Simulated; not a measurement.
# Li2Si2O5 (Ccc2): the host for defect calculations, part 3 of 3

Aim: the runs on the perfect crystal Li2Si2O5 (Ccc2) that a defect calculation needs first.

Plane-wave PAW DFT, PBEsol; single point of the host's primitive cell on a dense mesh (the session's first sound run).

So far: The structure; Primitive cell on a dense mesh; Self-consistent run; Defect free supercell relaxed from its symmetric sites.

### 5. Defect free supercell relaxed from displaced atoms

This step: plane-wave PAW DFT, PBEsol; relaxation of the defect-free supercell from random displacements, a test of the host's stability.

The input, pristine.rattled/input.yaml:

```yaml
crystal:
  lattice:
    - [-11.6521169028, 0.0, 0.0]
    - [0.0, 14.6709703069, 0.0]
    - [0.0, 0.0, -14.3691225819]
  atoms:
    - { symbol: Li, position: [0.0760442019, 0.0574875062, 0.198772466] }
    - { symbol: Li, position: [0.3260442018, 0.5574875062, 0.198772466] }
    - { symbol: Li, position: [0.0760442019, 0.9425124938, 0.0321057994] }
    - { symbol: Li, position: [0.3260442018, 0.4425124938, 0.0321057994] }
    - { symbol: Li, position: [0.1739557982, 0.5574875062, 0.0321057994] }
    - { symbol: Li, position: [0.4239557982, 0.0574875062, 0.0321057994] }
    - { symbol: Li, position: [0.1739557982, 0.4425124938, 0.198772466] }
    - { symbol: Li, position: [0.4239557982, 0.9425124938, 0.198772466] }
    - { symbol: Si, position: [0.1720439198, 0.1477488331, 0.0311949859] }
    - { symbol: Si, position: [0.4220439198, 0.6477488331, 0.0311949859] }
    - { symbol: Si, position: [0.0779560802, 0.3522511669, 0.0311949859] }
    - { symbol: Si, position: [0.3279560802, 0.8522511669, 0.0311949859] }
    - { symbol: Si, position: [0.0779560802, 0.6477488331, 0.1978616525] }
    - { symbol: Si, position: [0.3279560802, 0.1477488331, 0.1978616525] }
    - { symbol: Si, position: [0.1720439198, 0.8522511669, 0.1978616525] }
    - { symbol: Si, position: [0.4220439198, 0.3522511669, 0.1978616525] }
    - { symbol: O, position: [0.1658735889, 0.5710098389, 0.1662959487] }
    - { symbol: O, position: [0.4158735889, 0.0710098389, 0.1662959487] }
    - { symbol: O, position: [0.1658735889, 0.4289901611, 0.3329626154] }
    - { symbol: O, position: [0.4158735889, 0.9289901611, 0.3329626154] }
    - { symbol: O, position: [0.125, 0.75, 0.1781507426] }
    - { symbol: O, position: [0.375, 0.25, 0.1781507426] }
    - { symbol: O, position: [0.0841264111, 0.9289901611, 0.1662959487] }
    - { symbol: O, position: [0.3341264111, 0.4289901611, 0.1662959487] }
    - { symbol: O, position: [0.125, 0.25, 0.0114840759] }
    - { symbol: O, position: [0.375, 0.75, 0.0114840759] }
    - { symbol: O, position: [0.2025648284, 0.862839297, 0.3101054481] }
    - { symbol: O, position: [0.4525648284, 0.362839297, 0.3101054481] }
    - { symbol: O, position: [0.2025648284, 0.137160703, 0.1434387814] }
    - { symbol: O, position: [0.4525648284, 0.637160703, 0.1434387814] }
[... 180 atom lines left out ...]
    - { symbol: O, position: [0.5474351716, 0.362839297, 0.8101054481] }
    - { symbol: O, position: [0.7974351716, 0.862839297, 0.8101054481] }
    - { symbol: O, position: [0.5474351716, 0.637160703, 0.9767721148] }
    - { symbol: O, position: [0.7974351716, 0.137160703, 0.9767721148] }
    - { symbol: O, position: [0.5841264111, 0.0710098389, 0.999629282] }
    - { symbol: O, position: [0.8341264111, 0.5710098389, 0.999629282] }
basis:
  ecutwfc: 420
  xc_grid: 2
hamiltonian:
  xc: pbesol
kpoints:
  mp_grid: { grid: [1, 1, 1] }
scf:
  occupations: { method: fermi_dirac, width: 0.01 }
  max_iter: 80
output:
  forces: true
relax:
  f_tol: 0.01
  max_steps: 120
  random_displacement: { amplitude: 0.08, seed: 57 }
checkpoint:
  write: "../pristine.rattled.run"
  compress: false
  write_wavefunctions: false
  write_every: 100000
```

Launch:

```bash
$ dft run input.yaml --threads 4 --pin off --max-ram 15073MiB --backend cpu --events-out ev --progress --plain --runs-dir out
```

Numbers of over 12 decimals in the logs are rounded to 6 here.

Log:

```text
[...]
Crystal: 216 atoms, lattice volume = 2456.371 Å³
Basis set: ecut = 420 eV, 47987 PW (Γ), exchange–correlation on 160×200×200 points (8 copies of the dense FFT grid, shifted against one another)
Bands: 744, of which v1, the nominal top of the filled ones, is band 528 counted from 1 (527 counted from 0)
Symmetry: 1 space group operations
k-points: 1
[...]
SCF iter   1: F=—  HF=-107131.091159 eV  |F-HF|=—  |Δ(HF+E_count)|=         —  Δρ=1.18e-2  dr2=2.73e0  ethr=1.77e-3  ⟨swp⟩=6.0  Hψ=3314  notcnv=0  defer=95
[...]
SCF iter   8: F=-107130.301954 eV  HF=-107130.301953 eV  |F-HF|=1.01e-6  |Δ(HF+E_count)|=   7.89e-6  Δρ=5.36e-6  dr2=8.08e-7  ethr=2.37e-10  ⟨swp⟩=4.0  Hψ=1761  notcnv=0
SCF 1 converged in 8 iterations: F = -107130.301954 eV  dr2 = 8.08e-7
[...]
relax step   1: F+E_penalty+E_count = -107130.30195361 eV  Δ(F+E_penalty+E_count) = +0.000e0 eV  max|allowed force component| = 8.708e0 eV/Å  Δτ_max = 0.0000 Å  (8 SCF iters, dr2 threshold 2.50e-6 eV, accepted)
[... the SCF cycles and remarks between the steps are left out from here to the last step ...]
relax step   2: F+E_penalty+E_count = -107141.28046979 eV  Δ(F+E_penalty+E_count) = -1.098e1 eV  max|allowed force component| = 4.660e0 eV/Å  Δτ_max = 0.0661 Å  (6 SCF iters, dr2 threshold 1.00e-4 eV, accepted)
relax step   3: F+E_penalty+E_count = -107148.49377252 eV  Δ(F+E_penalty+E_count) = -7.213e0 eV  max|allowed force component| = 2.728e-1 eV/Å  Δτ_max = 0.1010 Å  (7 SCF iters, dr2 threshold 1.00e-4 eV, accepted)
relax step   4: F+E_penalty+E_count = -107148.58999926 eV  Δ(F+E_penalty+E_count) = -9.623e-2 eV  max|allowed force component| = 1.415e-2 eV/Å  Δτ_max = 0.0501 Å  (7 SCF iters, dr2 threshold 4.65e-6 eV, accepted)
SCF iter   1: F=—  HF=-107148.597742 eV  |F-HF|=—  |Δ(HF+E_count)|=         —  Δρ=4.72e-4  dr2=3.50e-3  ethr=3.58e-6  ⟨swp⟩=4.0  Hψ=1456  notcnv=0  defer=207
[...]
SCF iter   7: F=-107148.591466 eV  HF=-107148.591466 eV  |F-HF|=1.45e-8  |Δ(HF+E_count)|=   1.68e-7  Δρ=1.54e-6  dr2=4.11e-8  ethr=9.47e-12  ⟨swp⟩=4.0  Hψ=2016  notcnv=0
SCF 5 converged in 7 iterations: F = -107148.591466 eV  dr2 = 4.11e-8
relax step   5: F+E_penalty+E_count = -107148.59146584 eV  Δ(F+E_penalty+E_count) = -1.467e-3 eV  max|allowed force component| = 3.379e-3 eV/Å  Δτ_max = 0.0086 Å  (7 SCF iters, accepted)
SCF converged after 7 iterations
Free energy (F): -107148.591466 eV
[...]
Internal energy: -107148.591466 eV  (E = F + TS)
E sigma→0 (E₀):  -107148.591466 eV
Fermi energy:    5.184562 eV
[...]
--- Forces (eV/Å), atoms counted from 1 ---
  atom   1  Li    -0.00142988    -0.00037084     0.00083138
  atom   2  Li    -0.00086791     0.00052080     0.00004851
  atom   3  Li    -0.00054706    -0.00046648     0.00046665
  atom   4  Li    -0.00011709     0.00110641     0.00126809
  atom   5  Li     0.00009566     0.00109858     0.00024088
  atom   6  Li     0.00100013    -0.00056986     0.00123888
  atom   7  Li     0.00176870    -0.00127995     0.00029072
  atom   8  Li     0.00107459     0.00051337    -0.00008497
  atom   9  Si    -0.00157175    -0.00101877    -0.00167607
  atom  10  Si    -0.00015298     0.00237429    -0.00079746
  atom  11  Si     0.00154541    -0.00245304    -0.00123666
  atom  12  Si     0.00102594    -0.00113436     0.00064753
  atom  13  Si     0.00187286     0.00168420     0.00020783
  atom  14  Si     0.00006322     0.00031999     0.00029109
  atom  15  Si    -0.00100136    -0.00090343     0.00144784
  atom  16  Si    -0.00160394    -0.00079611    -0.00150345
  atom  17  O      0.00025363    -0.00109957    -0.00156447
  atom  18  O      0.00012001     0.00013196    -0.00019831
  atom  19  O     -0.00069722     0.00052983    -0.00056357
  atom  20  O      0.00142125    -0.00003011    -0.00005043
  atom  21  O      0.00063227    -0.00183694     0.00048109
  atom  22  O      0.00041588     0.00072782     0.00003892
  atom  23  O      0.00021959     0.00015148    -0.00125853
  atom  24  O     -0.00042824    -0.00095739     0.00009036
  atom  25  O      0.00013254     0.00196004     0.00133786
  atom  26  O     -0.00115006    -0.00211981     0.00055571
  atom  27  O      0.00021910     0.00093307     0.00011474
  atom  28  O      0.00104679     0.00191911     0.00136444
  atom  29  O      0.00064703    -0.00061353    -0.00095740
  atom  30  O      0.00027477    -0.00204483    -0.00015241
  atom  31  O     -0.00133274     0.00186690     0.00052942
  atom  32  O     -0.00012107     0.00038348    -0.00106358
  atom  33  O     -0.00003893    -0.00019802     0.00035917
  atom  34  O     -0.00074340    -0.00149483    -0.00011962
  atom  35  O     -0.00026387     0.00025349     0.00024190
  atom  36  O     -0.00041073     0.00054705     0.00005729
  atom  37  Li    -0.00030539    -0.00124218    -0.00035154
  atom  38  Li    -0.00072790    -0.00069035    -0.00034071
  atom  39  Li    -0.00061153    -0.00024301     0.00019585
  atom  40  Li    -0.00053829     0.00013076     0.00041762
[...]
atom 205  O      0.00068656     0.00091497     0.00111328
  atom 206  O     -0.00047761    -0.00108094    -0.00019309
  atom 207  O      0.00029602     0.00223584     0.00011162
  atom 208  O      0.00046368     0.00269698    -0.00036955
  atom 209  O     -0.00069016    -0.00155929     0.00017471
  atom 210  O      0.00156819    -0.00169812     0.00043095
  atom 211  O      0.00012211     0.00107856     0.00031177
  atom 212  O     -0.00109319     0.00119423     0.00016393
  atom 213  O     -0.00243530    -0.00099489     0.00045594
  atom 214  O     -0.00131145    -0.00076186     0.00012690
  atom 215  O     -0.00039484     0.00097232     0.00035964
  atom 216  O     -0.00104950    -0.00039371     0.00083667
  max |Σ_I F_I| component: 2.81e-5 eV/Å
--- Relaxed structure (5 steps of the walk, 5 accepted, 0 SCFs on fresh bases) ---
  F+E_penalty+E_count = -107148.59146584 eV   max|allowed force component| = 3.379e-3 eV/Å
  atoms:
    - { symbol: Li, position: [0.076115, 0.057342, 0.198661] }
    - { symbol: Li, position: [0.326158, 0.557321, 0.198646] }
    - { symbol: Li, position: [0.076135, 0.942433, 0.031972] }
    - { symbol: Li, position: [0.326137, 0.442395, 0.031998] }
    - { symbol: Li, position: [0.174043, 0.557300, 0.031956] }
    - { symbol: Li, position: [0.424096, 0.057322, 0.032029] }
    - { symbol: Li, position: [0.174080, 0.442451, 0.198646] }
    - { symbol: Li, position: [0.424132, 0.942386, 0.198642] }
[...]
- { symbol: O, position: [0.375066, 0.249853, 0.177941] }
    - { symbol: O, position: [0.084208, 0.928885, 0.166152] }
    - { symbol: O, position: [0.334230, 0.428869, 0.166181] }
    - { symbol: O, position: [0.125128, 0.249861, 0.011366] }
    - { symbol: O, position: [0.374982, 0.749871, 0.011311] }
    - { symbol: O, position: [0.202682, 0.862778, 0.309956] }
    - { symbol: O, position: [0.452658, 0.362629, 0.309949] }
    - { symbol: O, position: [0.202676, 0.136987, 0.143263] }
    - { symbol: O, position: [0.452608, 0.637071, 0.143264] }
    - { symbol: O, position: [0.047512, 0.362723, 0.143293] }
    - { symbol: O, position: [0.297533, 0.862736, 0.143290] }
    - { symbol: O, position: [0.047574, 0.636974, 0.309942] }
    - { symbol: O, position: [0.297499, 0.137072, 0.309943] }
    - { symbol: O, position: [0.084190, 0.070893, 0.332849] }
    - { symbol: O, position: [0.334202, 0.570839, 0.332844] }
    - { symbol: Li, position: [0.076165, 0.057344, 0.531957] }
    - { symbol: Li, position: [0.326136, 0.557323, 0.531978] }
    - { symbol: Li, position: [0.076129, 0.942439, 0.365329] }
    - { symbol: Li, position: [0.326122, 0.442378, 0.365312] }
    - { symbol: Li, position: [0.174068, 0.557320, 0.365324] }
    - { symbol: Li, position: [0.424091, 0.057318, 0.365276] }
    - { symbol: Li, position: [0.174038, 0.442413, 0.531971] }
    - { symbol: Li, position: [0.424161, 0.942366, 0.531915] }
    - { symbol: Si, position: [0.172118, 0.147641, 0.364381] }
    - { symbol: Si, position: [0.422080, 0.647622, 0.364375] }
    - { symbol: Si, position: [0.078019, 0.352147, 0.364378] }
    - { symbol: Si, position: [0.328068, 0.852133, 0.364371] }
    - { symbol: Si, position: [0.078086, 0.647610, 0.531049] }
    - { symbol: Si, position: [0.328094, 0.147601, 0.531029] }
    - { symbol: Si, position: [0.172146, 0.852125, 0.531043] }
    - { symbol: Si, position: [0.422130, 0.352109, 0.531047] }
    - { symbol: O, position: [0.166018, 0.570865, 0.499517] }
    - { symbol: O, position: [0.416000, 0.070850, 0.499471] }
    - { symbol: O, position: [0.165924, 0.428854, 0.666166] }
    - { symbol: O, position: [0.416084, 0.928833, 0.666121] }
    - { symbol: O, position: [0.125125, 0.749866, 0.511342] }
    - { symbol: O, position: [0.375129, 0.249851, 0.511319] }
    - { symbol: O, position: [0.084199, 0.928859, 0.499504] }
    - { symbol: O, position: [0.334198, 0.428849, 0.499507] }
    - { symbol: O, position: [0.125060, 0.249892, 0.344690] }
    - { symbol: O, position: [0.374989, 0.749854, 0.344646] }
    - { symbol: O, position: [0.202712, 0.862734, 0.643275] }
    - { symbol: O, position: [0.452663, 0.362678, 0.643286] }
    - { symbol: O, position: [0.202694, 0.137046, 0.476611] }
    - { symbol: O, position: [0.452632, 0.637070, 0.476613] }
    - { symbol: O, position: [0.047469, 0.362760, 0.476614] }
    - { symbol: O, position: [0.297533, 0.862712, 0.476612] }
    - { symbol: O, position: [0.047519, 0.637034, 0.643283] }
    - { symbol: O, position: [0.297578, 0.137022, 0.643274] }
    - { symbol: O, position: [0.084250, 0.070852, 0.666148] }
    - { symbol: O, position: [0.334158, 0.570850, 0.666183] }
    - { symbol: Li, position: [0.076120, 0.057318, 0.865275] }
    - { symbol: Li, position: [0.326100, 0.557286, 0.865290] }
    - { symbol: Li, position: [0.076150, 0.942422, 0.698628] }
    - { symbol: Li, position: [0.326076, 0.442367, 0.698643] }
    - { symbol: Li, position: [0.174013, 0.557301, 0.698622] }
    - { symbol: Li, position: [0.424101, 0.057295, 0.698615] }
    - { symbol: Li, position: [0.174015, 0.442384, 0.865311] }
    - { symbol: Li, position: [0.424162, 0.942402, 0.865356] }
    - { symbol: Si, position: [0.172183, 0.147592, 0.697695] }
    - { symbol: Si, position: [0.422067, 0.647600, 0.697728] }
    - { symbol: Si, position: [0.078050, 0.352076, 0.697713] }
    - { symbol: Si, position: [0.328102, 0.852147, 0.697703] }
    - { symbol: Si, position: [0.078101, 0.647634, 0.864365] }
    - { symbol: Si, position: [0.328087, 0.147577, 0.864369] }
    - { symbol: Si, position: [0.172179, 0.852165, 0.864368] }
    - { symbol: Si, position: [0.422104, 0.352094, 0.864394] }
[...]
- { symbol: Li, position: [0.576164, 0.057348, 0.198644] }
    - { symbol: Li, position: [0.826097, 0.557341, 0.198606] }
    - { symbol: Li, position: [0.576220, 0.942415, 0.032010] }
    - { symbol: Li, position: [0.826120, 0.442412, 0.031976] }
    - { symbol: Li, position: [0.674016, 0.557334, 0.031971] }
    - { symbol: Li, position: [0.924079, 0.057333, 0.031960] }
    - { symbol: Li, position: [0.674013, 0.442428, 0.198643] }
    - { symbol: Li, position: [0.924080, 0.942415, 0.198659] }
    - { symbol: Si, position: [0.672149, 0.147625, 0.031043] }
    - { symbol: Si, position: [0.922172, 0.647614, 0.031043] }
    - { symbol: Si, position: [0.578057, 0.352108, 0.031039] }
    - { symbol: Si, position: [0.828093, 0.852107, 0.031034] }
    - { symbol: Si, position: [0.577999, 0.647639, 0.197686] }
    - { symbol: Si, position: [0.828097, 0.147622, 0.197704] }
    - { symbol: Si, position: [0.672178, 0.852102, 0.197709] }
    - { symbol: Si, position: [0.922117, 0.352143, 0.197709] }
[...]
- { symbol: Li, position: [0.576163, 0.057351, 0.531921] }
    - { symbol: Li, position: [0.826082, 0.557347, 0.532011] }
    - { symbol: Li, position: [0.576220, 0.942406, 0.365256] }
    - { symbol: Li, position: [0.826072, 0.442422, 0.365352] }
    - { symbol: Li, position: [0.674019, 0.557355, 0.365289] }
    - { symbol: Li, position: [0.924050, 0.057368, 0.365334] }
    - { symbol: Li, position: [0.674002, 0.442419, 0.532009] }
    - { symbol: Li, position: [0.924082, 0.942413, 0.531976] }
    - { symbol: Si, position: [0.672170, 0.147626, 0.364364] }
    - { symbol: Si, position: [0.922185, 0.647592, 0.364364] }
    - { symbol: Si, position: [0.578056, 0.352115, 0.364371] }
    - { symbol: Si, position: [0.828123, 0.852094, 0.364375] }
    - { symbol: Si, position: [0.578012, 0.647632, 0.531057] }
    - { symbol: Si, position: [0.828077, 0.147635, 0.531038] }
    - { symbol: Si, position: [0.672168, 0.852124, 0.531023] }
    - { symbol: Si, position: [0.922100, 0.352131, 0.531061] }
[...]
- { symbol: Li, position: [0.576154, 0.057358, 0.865334] }
    - { symbol: Li, position: [0.826125, 0.557349, 0.865336] }
    - { symbol: Li, position: [0.576206, 0.942448, 0.698623] }
    - { symbol: Li, position: [0.826114, 0.442408, 0.698672] }
    - { symbol: Li, position: [0.674021, 0.557327, 0.698656] }
    - { symbol: Li, position: [0.924067, 0.057359, 0.698589] }
    - { symbol: Li, position: [0.674067, 0.442416, 0.865328] }
    - { symbol: Li, position: [0.924044, 0.942411, 0.865280] }
    - { symbol: Si, position: [0.672138, 0.147625, 0.697698] }
    - { symbol: Si, position: [0.922132, 0.647646, 0.697705] }
    - { symbol: Si, position: [0.578041, 0.352124, 0.697737] }
    - { symbol: Si, position: [0.828074, 0.852132, 0.697684] }
    - { symbol: Si, position: [0.578022, 0.647632, 0.864374] }
    - { symbol: Si, position: [0.828041, 0.147607, 0.864355] }
    - { symbol: Si, position: [0.672140, 0.852119, 0.864366] }
    - { symbol: Si, position: [0.922130, 0.352097, 0.864386] }
[...]
- { symbol: O, position: [0.625098, 0.249880, 0.678023] }
    - { symbol: O, position: [0.875100, 0.749887, 0.677905] }
    - { symbol: O, position: [0.702691, 0.862646, 0.976613] }
    - { symbol: O, position: [0.952672, 0.362634, 0.976628] }
    - { symbol: O, position: [0.702643, 0.137025, 0.809942] }
    - { symbol: O, position: [0.952690, 0.637147, 0.809951] }
    - { symbol: O, position: [0.547496, 0.362713, 0.809973] }
    - { symbol: O, position: [0.797533, 0.862646, 0.809932] }
    - { symbol: O, position: [0.547470, 0.637076, 0.976616] }
    - { symbol: O, position: [0.797521, 0.137023, 0.976599] }
    - { symbol: O, position: [0.584218, 0.070870, 0.999535] }
    - { symbol: O, position: [0.834200, 0.570883, 0.999543] }
```

Elapsed: 4 min, on 4 threads of Arm Neoverse V1, shared host; peak memory 4.2 GiB; 16 min of CPU time.

The steps of the relaxation:

| step | energy less that of the first step (eV) | largest force component (eV/Å) |
| --- | --- | --- |
| 1 | 0.0000 | 8.7081 |
| 2 | -10.9785 | 4.6601 |
| 3 | -18.1918 | 0.2728 |
| 4 | -18.2880 | 0.0142 |
| 5 | -18.2895 | 0.0034 |

The relaxation ends 85 meV an atom lower than the displaced start, with a largest force component of 0.0034 eV/Å.

### 6. Results

* supercell relaxed in its symmetry less the displaced and relaxed one: 0.000 eV
* energy an atom at the zone centre alone less that on the dense mesh: 0.000 eV

**Reading.** Step 5: The energy fell by 18.290 eV from the randomly displaced start; the atoms end within 0.005 Å of the sites as typed, once the mean shift is taken out. The displaced cell ends within 0.01 eV of the symmetric one relaxed in its symmetry, so no lower structure shows in this supercell. All at zero temperature.

[Logs are printed without paths, hosts, clocks, repeated set-up lines and the standing remarks that a program may print on its own settings, such as how far it seeks lower states.]

[Hosts, paths, dates, database ids (printed as entryN), source tags and the programs' standing remarks are cut or masked in the printed files.]

[Runs of the host that timed out are not shown.]

[For some hosts the program warned that the k-mesh of the response run may be too coarse for force constants and the static dielectric constant; such warnings are not always shown.]
